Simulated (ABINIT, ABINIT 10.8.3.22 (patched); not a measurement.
## How slowly RPA converges: BN (Qingsongite)

How does the RPA correlation energy of BN (Qingsongite) approach its basis limit?

Method: LDA and many-body steps on it, plane waves, in ABINIT 10.8.3.22 (patched build).

## 1. Starting point

It takes space group F-43m (No. 216, cubic). The conventional cell has a = 3.615 Å, b = 3.615 Å, c = 3.615 Å, α = 90.00°, β = 90.00°, γ = 90.00°. Nearest to B lie 4 N at 1.57 Å. Nearest to N lie 4 B at 1.57 Å. Farther neighbours and most contacts between anions are not listed.

The cell and positions come from the Crystallography Open Database and are kept as given unless a step says otherwise.

## 2. Empty states on the mesh, 6×6×6 mesh, 120 bands

This step: ABINIT 10.8.3.22 (patched build); DFT, LDA, plane waves, norm-conserving pseudopotentials.

The sums over transitions need many empty states on a uniform mesh; this step solves for them.

run.abi reads:

```
acell 3*1.0 Angstrom
rprim 
  -0.000000000000 1.807500000000 1.807500000000
  1.807500000000 0.000000000000 1.807500000000
  1.807500000000 1.807500000000 -0.000000000000
ntypat 2
znucl 5 7
natom 2
typat 1 2
xred 
  0.000000000000 0.000000000000 0.000000000000
  0.250000000000 0.250000000000 0.250000000000
pp_dirpath "pseudos"
pseudos "B.upf, N.upf"
ecut 36
ngkpt 6 6 6
nshiftk 1
shiftk 0 0 0
kptopt 1
chksymbreak 0
iscf -2
irdden 1
istwfk *1
nband 120
nbdbuf 10
tolwfr 1e-09
nstep 60
prtvol 0
indata_prefix "in"
outdata_prefix "out"
tmpdata_prefix "tmp"
```

Command:

```sh
$ abinit run.abi > log
```

Numbers of over 12 decimals in the logs are rounded to 6 here.

Output:

```text
.Version 10.8.3.22 of ABINIT. v10.8.2 released Aug 2026.

 Symmetries : space group F-4 3 m (#216); Bravais cF (face-center cubic)
[... echo of the input left out ...]
== DATASET  1 ==================================================================
-   mpi_nproc: 1, omp_nthreads: -1 (-1 if OMP is not activated)

--- !DatasetInfo
iteration_state: {dtset: 1, }
dimensions: {natom: 2, nkpt: 16, mband: 120, nsppol: 1, nspinor: 1, nspden: 1, mpw: 869, }
cutoff_energies: {ecut:  36.0, pawecutdg:  -1.0, }
electrons: {nelect:   8.00000000E+00, charge:   0.00000000E+00, occopt:   1.00000000E+00, tsmear:   1.00000000E-02, }

 Real(R)+Recip(G) space primitive vectors, cartesian coordinates (Bohr,Bohr^-1):
 R(1)=  0.0000000  3.4156800  3.4156800  G(1)= -0.1463837  0.1463837  0.1463837
 R(2)=  3.4156800  0.0000000  3.4156800  G(2)=  0.1463837 -0.1463837  0.1463837
 R(3)=  3.4156800  3.4156800  0.0000000  G(3)=  0.1463837  0.1463837 -0.1463837
 Unit cell volume ucvol=  7.9700586E+01 bohr^3
 Angles (23,13,12)=  6.00000000E+01  6.00000000E+01  6.00000000E+01 degrees

 getcut: wavevector=  0.0000  0.0000  0.0000  ngfft=  30  30  30
         ecut(hartree)=     36.000   => boxcut(ratio)=   2.30194

 getcut : COMMENT -
  Note that boxcut > 2.2 ; recall that boxcut=Gcut(box)/Gcut(sphere) = 2
  is sufficient for exact treatment of convolution.
  Such a large boxcut is a waste : you could raise ecut
  e.g. ecut=   47.690509 Hartrees makes boxcut=2

--- Pseudopotential description ------------------------------------------------
- B Generated using ONCVPSP code by D. R. Hamann
-  5.00000   3.00000  180309                  znucl, zion, pspdat
12 -1012 1 -1 1498                            pspcod,pspxc,lmax,lloc,mmax
     nproj     2     2
  pspatm : epsatm=    3.19369156
         --- l  ekb(1:nproj) -->
             0    8.437831    1.245441
             1   -3.670611   -0.766497
 pspatm: atomic psp has been read  and splines computed

- N Generated using ONCVPSP code by D. R. Hamann
-  7.00000   5.00000  180309                  znucl, zion, pspdat
12 -1012 1 -1 1058                            pspcod,pspxc,lmax,lloc,mmax
     nproj     2     2
  pspatm : epsatm=    5.30777321
         --- l  ekb(1:nproj) -->
             0    7.408032    0.617798
[...]
pspatm: atomic psp has been read  and splines computed

--------------------------------------------------------------------------------

================================================================================
 prteigrs : about to open file out_EIG
 Non-SCF case, kpt    1 (  0.00000  0.00000  0.00000), residuals and eigenvalues=
  1.66E-10  2.58E-10  2.69E-10  3.71E-10  1.79E-10  1.40E-10  6.54E-10  1.29E-10
  1.97E-10  9.21E-11  4.09E-10  8.75E-11  1.31E-10  7.52E-10  4.80E-10  4.23E-10
  1.77E-10  6.78E-10  1.71E-10  2.56E-10  8.26E-10  3.39E-10  8.33E-10  4.52E-11
[...]
-4.4300E-01  2.9421E-01  2.9421E-01  2.9421E-01  6.1568E-01  6.1568E-01
  6.1568E-01  6.7793E-01  1.1937E+00  1.3294E+00  1.3294E+00  1.3316E+00
  1.3316E+00  1.3316E+00  1.5911E+00  2.0094E+00  2.0094E+00  2.0094E+00
[...]
8.2092E+00  8.2092E+00  8.2122E+00  8.2122E+00  8.8713E+00  8.8713E+00
  8.8713E+00  9.1577E+00  9.4313E+00  9.4314E+00  9.4317E+00  9.5540E+00
 prteigrs : prtvol=0 or 1, do not print more k-points.

--- !ResultsGS
iteration_state: {dtset: 1, }
comment   : Summary of ground state results
lattice_vectors:
- [ -0.0000000,   3.4156800,   3.4156800, ]
- [  3.4156800,   0.0000000,   3.4156800, ]
- [  3.4156800,   3.4156800,  -0.0000000, ]
lattice_lengths: [   4.83050,    4.83050,    4.83050, ]
lattice_angles: [ 60.000,  60.000,  60.000, ] # degrees, (23, 13, 12)
lattice_volume:   7.9700586E+01
convergence: {deltae:  0.000E+00, res2:  0.000E+00, residm:  9.999E-10, diffor:  0.000E+00, }
etotal    :  -1.34252798E+01
entropy   :   0.00000000E+00
fermie    :   2.94210603E-01
cartesian_stress_tensor: null
pressure_GPa: null
xred      :
- [  0.0000E+00,   0.0000E+00,   0.0000E+00,  B]
- [  2.5000E-01,   2.5000E-01,   2.5000E-01,  N]
cartesian_forces: null
force_length_stats: {min: null, max: null, mean: null, }

 Integrated electronic density in atomic spheres:
 ------------------------------------------------
 Atom  Sphere_radius  Integrated_density
[...]
================================================================================

 ----iterations are completed or convergence reached----

 Mean square residual over all n,k,spin=   31.554E-11; max=  99.990E-11
 reduced coordinates (array xred) for    2 atoms
       0.000000000000      0.000000000000      0.000000000000
       0.250000000000      0.250000000000      0.250000000000

 cartesian coordinates (angstrom) at end:
    1      0.000000     0.000000     0.000000
    2      0.903750     0.903750     0.903750
 length scales=  1.889726125908  1.889726125908  1.889726125908 bohr
              =  1.000000000000  1.000000000000  1.000000000000 angstroms
 prteigrs : about to open file out_EIG
 Eigenvalues (hartree) for nkpt=  16  k points:
 kpt#   1, nband=120, wtk=  0.00463, kpt=  0.0000  0.0000  0.0000 (reduced coord)
[...]
8.13448    8.13448    8.19792    8.20916    8.20916    8.20916    8.21218    8.21218
   8.87134    8.87134    8.87134    9.15772    9.43128    9.43137    9.43171    9.55399
 prteigrs : prtvol=0 or 1, do not print more k-points.

== END DATASET(S) ==============================================================
================================================================================

 -outvars: echo values of variables after computation  --------
            nband         120
             nkpt          16
          spgroup         216
 [... the other variables as echoed above ...]

 Calculation completed.
```

Wall time 33 s (1 MPI rank of Arm Neoverse V1, shared host); peak memory 0.08 GiB.

This step gave:

```
gap                                                           : 4.420 eV
k of the valence top                                          : 0, 0, 0
k of the conduction bottom                                    : 0.5, 0.5, 0
least direct gap                                              : 8.748 eV
k points computed                                             : 16
lowest point of the top converged band, above the valence top : 215.3768 eV
```

On this mesh the gap is 4.420 eV.

The density comes from a self-consistent run that is not shown.

## 3. RPA energy: 6×6×6 mesh, 21 bands, screening to 89.8 eV

The RPA dielectric matrix is built and inverted for each q.

This step: RPA screening on LDA, plane waves, norm-conserving pseudopotentials.

run.abi: that of step 2 with these lines changed.

```diff
@@ -20,10 +20,15 @@
 chksymbreak 0
-iscf -2
-irdden 1
 istwfk *1
-nband 120
-nbdbuf 10
-tolwfr 1e-09
-nstep 60
-prtvol 0
+occopt 1
+irdwfk 1
+optdriver 3
+nband 21
+ecuteps 3.3
+inclvkb 2
+awtr 1
+symchi 1
+gwcalctyp 1
+nfreqre 0
+nfreqim 8
+gwrpacorr 1
 indata_prefix "in"
```

Command:

```sh
$ abinit run.abi > log
```

Output:

```text
.Version 10.8.3.22 of ABINIT. v10.8.2 released Aug 2026.

 Symmetries : space group F-4 3 m (#216); Bravais cF (face-center cubic)
[... echo of the input left out ...]
== DATASET  1 ==================================================================
-   mpi_nproc: 1, omp_nthreads: -1 (-1 if OMP is not activated)

--- !DatasetInfo
iteration_state: {dtset: 1, }
dimensions: {natom: 2, nkpt: 16, mband: 21, nsppol: 1, nspinor: 1, nspden: 1, mpw: 869, }
cutoff_energies: {ecut:  36.0, pawecutdg:  -1.0, }
electrons: {nelect:   8.00000000E+00, charge:   0.00000000E+00, occopt:   1.00000000E+00, tsmear:   1.00000000E-02, }

 SCREENING: Calculation of the susceptibility and dielectric matrices

 Based on a program developped by R.W. Godby, V. Olevano, G. Onida, and L. Reining.
 Incorporated in ABINIT by V. Olevano, G.-M. Rignanese, and M. Torrent.
.Using double precision arithmetic ; gwpc =  8

[... cell and pseudopotentials left out ...]
--------------------------------------------------------------------------------

 ==== K-mesh for the wavefunctions ====
 Number of points in the irreducible wedge :    16
[... list of points left out ...]
 Together with 24 symmetry operations and time-reversal symmetry
 yields   216 points in the full Brillouin Zone.

 ==== Q-mesh for the screening function ====
 Number of points in the irreducible wedge :    16
[... list of points left out ...]
 Together with 24 symmetry operations and time-reversal symmetry
 yields   216 points in the full Brillouin Zone.

 setmesh: FFT mesh size selected  =    15x   15x   15
          total number of points  =         3375

 vcoul_init : cutoff-mode = AUXILIARY_FUNCTION
 q-points for optical limit:   1
     1)      0.000010    0.000020    0.000030

- screening: taking advantage of time-reversal symmetry
- Maximum band index for partially occupied states nbvw = 4
- Remaining bands to be divided among processors   nbcw = 17
- Number of bands treated by each node ~17

 Number of electrons calculated from density =    8.0000; Expected =    8.0000
 average of density, n =  0.100376
 r_s =    1.3348
 omega_plasma =   30.5612 [eV]

 calculating chi0 at frequencies [eV] :
  1    0.000000E+00    0.000000E+00
  2    0.000000E+00    1.343289E+03
  3    0.000000E+00    2.404413E+02
[...]
8    0.000000E+00    3.079585E+00
  9    0.000000E+00    5.512287E-01

--------------------------------------------------------------------------------
  q-point number  1        q = ( 0.000000, 0.000000, 0.000000) [r.l.u.]
--------------------------------------------------------------------------------
[... chi0 elements left out ...]
  [... further frequencies ...]

 For q-point:  0.000010 0.000020 0.000030
  dielectric constant =   4.6030
  dielectric constant without local fields =   4.7809

  Average fulfillment of the sum rule on Im[epsilon] for q-point    1 :     52.10  [%]
[... wings left out ...]
  q-point number  2        q = ( 0.166667, 0.000000, 0.000000) [r.l.u.]
--------------------------------------------------------------------------------
[... chi0 elements left out ...]
  [... further frequencies ...]

  Average fulfillment of the sum rule on Im[epsilon] for q-point    2 :     85.00  [%]

 [... 14 further q-points ...]
```

Wall time 5.2 s (1 MPI rank); peak memory 0.09 GiB.

This step gave:

* ε∞ with local fields, on this mesh, along the program's q direction: 4.603
* the same without local fields: 4.781
* plasma frequency: 30.56 eV
* plane waves in the screening matrix: 15
* RPA correlation energy: -7.156 eV

Local fields lower ε∞ by 4 %. On a Γ-centred mesh this coarse the value itself is usually too large, while a short band sum pulls it down.

## 4. RPA energy: 6×6×6 mesh, 41 bands, screening to 149.7 eV

run.abi: that of step 3 with these lines changed.

```diff
@@ -24,4 +24,4 @@
 optdriver 3
-nband 21
-ecuteps 3.3
+nband 41
+ecuteps 5.5
 inclvkb 2
```

Command:

```sh
$ abinit run.abi > log
```

Output:

```text
.Version 10.8.3.22 of ABINIT. v10.8.2 released Aug 2026.

 Symmetries : space group F-4 3 m (#216); Bravais cF (face-center cubic)
[... echo of the input left out ...]
== DATASET  1 ==================================================================
-   mpi_nproc: 1, omp_nthreads: -1 (-1 if OMP is not activated)

--- !DatasetInfo
iteration_state: {dtset: 1, }
dimensions: {natom: 2, nkpt: 16, mband: 41, nsppol: 1, nspinor: 1, nspden: 1, mpw: 869, }
cutoff_energies: {ecut:  36.0, pawecutdg:  -1.0, }
electrons: {nelect:   8.00000000E+00, charge:   0.00000000E+00, occopt:   1.00000000E+00, tsmear:   1.00000000E-02, }

 SCREENING: Calculation of the susceptibility and dielectric matrices

 Based on a program developped by R.W. Godby, V. Olevano, G. Onida, and L. Reining.
 Incorporated in ABINIT by V. Olevano, G.-M. Rignanese, and M. Torrent.
.Using double precision arithmetic ; gwpc =  8

[... cell and pseudopotentials left out ...]
--------------------------------------------------------------------------------

 ==== K-mesh for the wavefunctions ====
 Number of points in the irreducible wedge :    16
[...]
- Number of bands treated by each node ~37

 Number of electrons calculated from density =    8.0000; Expected =    8.0000
 average of density, n =  0.100376
 r_s =    1.3348
 omega_plasma =   30.5612 [eV]

 calculating chi0 at frequencies [eV] :
  1    0.000000E+00    0.000000E+00
  2    0.000000E+00    1.343289E+03
  3    0.000000E+00    2.404413E+02
[...]
8    0.000000E+00    3.079585E+00
  9    0.000000E+00    5.512287E-01

--------------------------------------------------------------------------------
  q-point number  1        q = ( 0.000000, 0.000000, 0.000000) [r.l.u.]
--------------------------------------------------------------------------------
[... chi0 elements left out ...]
  [... further frequencies ...]

 For q-point:  0.000010 0.000020 0.000030
  dielectric constant =   4.4449
  dielectric constant without local fields =   4.7894

  Average fulfillment of the sum rule on Im[epsilon] for q-point    1 :     76.70  [%]
[... wings left out ...]
  q-point number  2        q = ( 0.166667, 0.000000, 0.000000) [r.l.u.]
--------------------------------------------------------------------------------
[... chi0 elements left out ...]
  [... further frequencies ...]

  Average fulfillment of the sum rule on Im[epsilon] for q-point    2 :     92.84  [%]

 [... 14 further q-points ...]
```

Elapsed: 23 s, on 1 MPI rank; peak memory 0.12 GiB.

This step gave:

```
ε∞ with local fields, on this mesh, along the program's q direction : 4.445
the same without local fields                                       : 4.789
plasma frequency                                                    : 30.56 eV
plane waves in the screening matrix                                 : 59
RPA correlation energy                                              : -10.64 eV
```

## 5. RPA energy: 6×6×6 mesh, 72 bands, screening to 225.9 eV

run.abi: that of step 4 with these lines changed.

```diff
@@ -24,4 +24,4 @@
 optdriver 3
-nband 41
-ecuteps 5.5
+nband 72
+ecuteps 8.3
 inclvkb 2
```

Command:

```sh
$ abinit run.abi > log
```

Output:

```text
.Version 10.8.3.22 of ABINIT. v10.8.2 released Aug 2026.

 Symmetries : space group F-4 3 m (#216); Bravais cF (face-center cubic)
[... echo of the input left out ...]
== DATASET  1 ==================================================================
-   mpi_nproc: 1, omp_nthreads: -1 (-1 if OMP is not activated)

--- !DatasetInfo
iteration_state: {dtset: 1, }
dimensions: {natom: 2, nkpt: 16, mband: 72, nsppol: 1, nspinor: 1, nspden: 1, mpw: 869, }
cutoff_energies: {ecut:  36.0, pawecutdg:  -1.0, }
[...]
[... chi0 elements left out ...]
  [... further frequencies ...]

 For q-point:  0.000010 0.000020 0.000030
  dielectric constant =   4.4429
  dielectric constant without local fields =   4.7910

  Average fulfillment of the sum rule on Im[epsilon] for q-point    1 :     89.08  [%]
[... wings left out ...]
  q-point number  2        q = ( 0.166667, 0.000000, 0.000000) [r.l.u.]
--------------------------------------------------------------------------------
[... chi0 elements left out ...]
  [... further frequencies ...]

  Average fulfillment of the sum rule on Im[epsilon] for q-point    2 :     97.46  [%]

 [... 14 further q-points ...]
```

Elapsed: 66 s, on 1 MPI rank; peak memory 0.21 GiB.

This step gave:

- ε∞ with local fields, on this mesh, along the program's q direction: 4.443
- the same without local fields: 4.791
- plasma frequency: 30.56 eV
- plane waves in the screening matrix: 89
- RPA correlation energy: -11.86 eV

## 6. RPA energy: 6×6×6 mesh, 110 bands, screening to 299.3 eV

run.abi: that of step 5 with these lines changed.

```diff
@@ -24,4 +24,4 @@
 optdriver 3
-nband 72
-ecuteps 8.3
+nband 110
+ecuteps 11
 inclvkb 2
```

Command:

```sh
$ abinit run.abi > log
```

Output:

```text
.Version 10.8.3.22 of ABINIT. v10.8.2 released Aug 2026.

 Symmetries : space group F-4 3 m (#216); Bravais cF (face-center cubic)
[... echo of the input left out ...]
== DATASET  1 ==================================================================
-   mpi_nproc: 1, omp_nthreads: -1 (-1 if OMP is not activated)

--- !DatasetInfo
iteration_state: {dtset: 1, }
dimensions: {natom: 2, nkpt: 16, mband: 110, nsppol: 1, nspinor: 1, nspden: 1, mpw: 869, }
cutoff_energies: {ecut:  36.0, pawecutdg:  -1.0, }
[...]
[... chi0 elements left out ...]
  [... further frequencies ...]

 For q-point:  0.000010 0.000020 0.000030
  dielectric constant =   4.4379
  dielectric constant without local fields =   4.7913

  Average fulfillment of the sum rule on Im[epsilon] for q-point    1 :     94.66  [%]
[... wings left out ...]
  q-point number  2        q = ( 0.166667, 0.000000, 0.000000) [r.l.u.]
--------------------------------------------------------------------------------
[... chi0 elements left out ...]
  [... further frequencies ...]

  Average fulfillment of the sum rule on Im[epsilon] for q-point    2 :     99.52  [%]

 [... 14 further q-points ...]
```

Wall time 2.8 min (1 MPI rank); peak memory 0.3 GiB.

This step gave:

| Quantity | Value |
| --- | --- |
| ε∞ with local fields, on this mesh, along the program's q direction | 4.438 |
| the same without local fields | 4.791 |
| plasma frequency | 30.56 eV |
| plane waves in the screening matrix | 137 |
| RPA correlation energy | -12.64 eV |

## 7. RPA energy: 6×6×6 mesh, 41 bands, screening to 136.1 eV, 14 frequencies

run.abi: that of step 6 with these lines changed.

```diff
@@ -24,4 +24,4 @@
 optdriver 3
-nband 110
-ecuteps 11
+nband 41
+ecuteps 5
 inclvkb 2
@@ -31,3 +31,3 @@
 nfreqre 0
-nfreqim 8
+nfreqim 14
 gwrpacorr 1
```

Command:

```sh
$ abinit run.abi > log
```

Output:

```text
.Version 10.8.3.22 of ABINIT. v10.8.2 released Aug 2026.

 Symmetries : space group F-4 3 m (#216); Bravais cF (face-center cubic)
[... echo of the input left out ...]
== DATASET  1 ==================================================================
-   mpi_nproc: 1, omp_nthreads: -1 (-1 if OMP is not activated)

--- !DatasetInfo
iteration_state: {dtset: 1, }
dimensions: {natom: 2, nkpt: 16, mband: 41, nsppol: 1, nspinor: 1, nspden: 1, mpw: 869, }
cutoff_energies: {ecut:  36.0, pawecutdg:  -1.0, }
[...]
[... chi0 elements left out ...]
  [... further frequencies ...]

 For q-point:  0.000010 0.000020 0.000030
  dielectric constant =   4.4711
  dielectric constant without local fields =   4.7894

  Average fulfillment of the sum rule on Im[epsilon] for q-point    1 :     77.74  [%]
[... wings left out ...]
  q-point number  2        q = ( 0.166667, 0.000000, 0.000000) [r.l.u.]
--------------------------------------------------------------------------------
[... chi0 elements left out ...]
  [... further frequencies ...]

  Average fulfillment of the sum rule on Im[epsilon] for q-point    2 :     93.02  [%]

 [... 14 further q-points ...]
```

Elapsed: 26 s, on 1 MPI rank; peak memory 0.12 GiB.

This step gave:

```yaml
eps_infinity_with_local_fields_on_this_mesh_along_the_program_s_q_direction: 4.471
the_same_without_local_fields: 4.789
plasma_frequency: 30.56 eV
plane_waves_in_the_screening_matrix: 51
rpa_correlation_energy: -10.37 eV
```

## 8. The rungs together

Times are wall times on 1 MPI rank of Arm Neoverse V1, shared host, good to a factor of about two.

```tsv
bands	cutoff (eV)	plane waves	frequencies	E_c (eV/atom)	time
21	89.8	15	8	-3.578	5.2 s
41	149.7	59	8	-5.321	23 s
72	225.9	89	8	-5.931	66 s
110	299.3	137	8	-6.319	2.8 min
41	136.1	51	14	-5.186	26 s
```

## 9. Outcome

```yaml
6x6x6_mesh_21_bands_screening_to_89p8_ev: -3.578 eV/atom
6x6x6_mesh_41_bands_screening_to_149p7_ev: -5.321 eV/atom
6x6x6_mesh_72_bands_screening_to_225p9_ev: -5.931 eV/atom
6x6x6_mesh_110_bands_screening_to_299p3_ev: -6.319 eV/atom
limit_by_the_two_highest_rungs: -7.06 eV/atom
```

**Reading.** Rows off the diagonal of bands and cutoff are checks and stay out of the ladder. The energy is still falling: −0.388 eV/atom over the last rung. A line in cutoff^(−3/2) puts the limit near -7.06 eV/atom, 12 % beyond the top rung; the pair below gives -6.65, so the estimate is rough. The value holds the valence electrons of these pseudopotentials alone, on one mesh; differences between structures converge far faster than the total.

[Paths, hosts, dates, memory and timing lines, banners, echoed tables and standing remarks are left out of the program output.]

[Logs are printed without paths, hosts, clocks, repeated set-up lines and the standing remarks that a program may print on its own settings, such as how far it seeks lower states.]

[Runs of the session that timed out or met a known fault of the program may be left out.]

[Hosts, paths, dates, database ids (printed as entryN), source tags and the programs' standing remarks are cut or masked in the printed files.]

[G0W0 gaps are taken among the corrected bands and points alone; a level outside them can change the order at an edge.]

[Where the unnamed code stands beside ABINIT at settings called matched, ABINIT's density can come from a denser mesh and the files from another edition; pairs whose starting gaps differed by over 0.03 eV were left out, so agreement reads better than it is.]
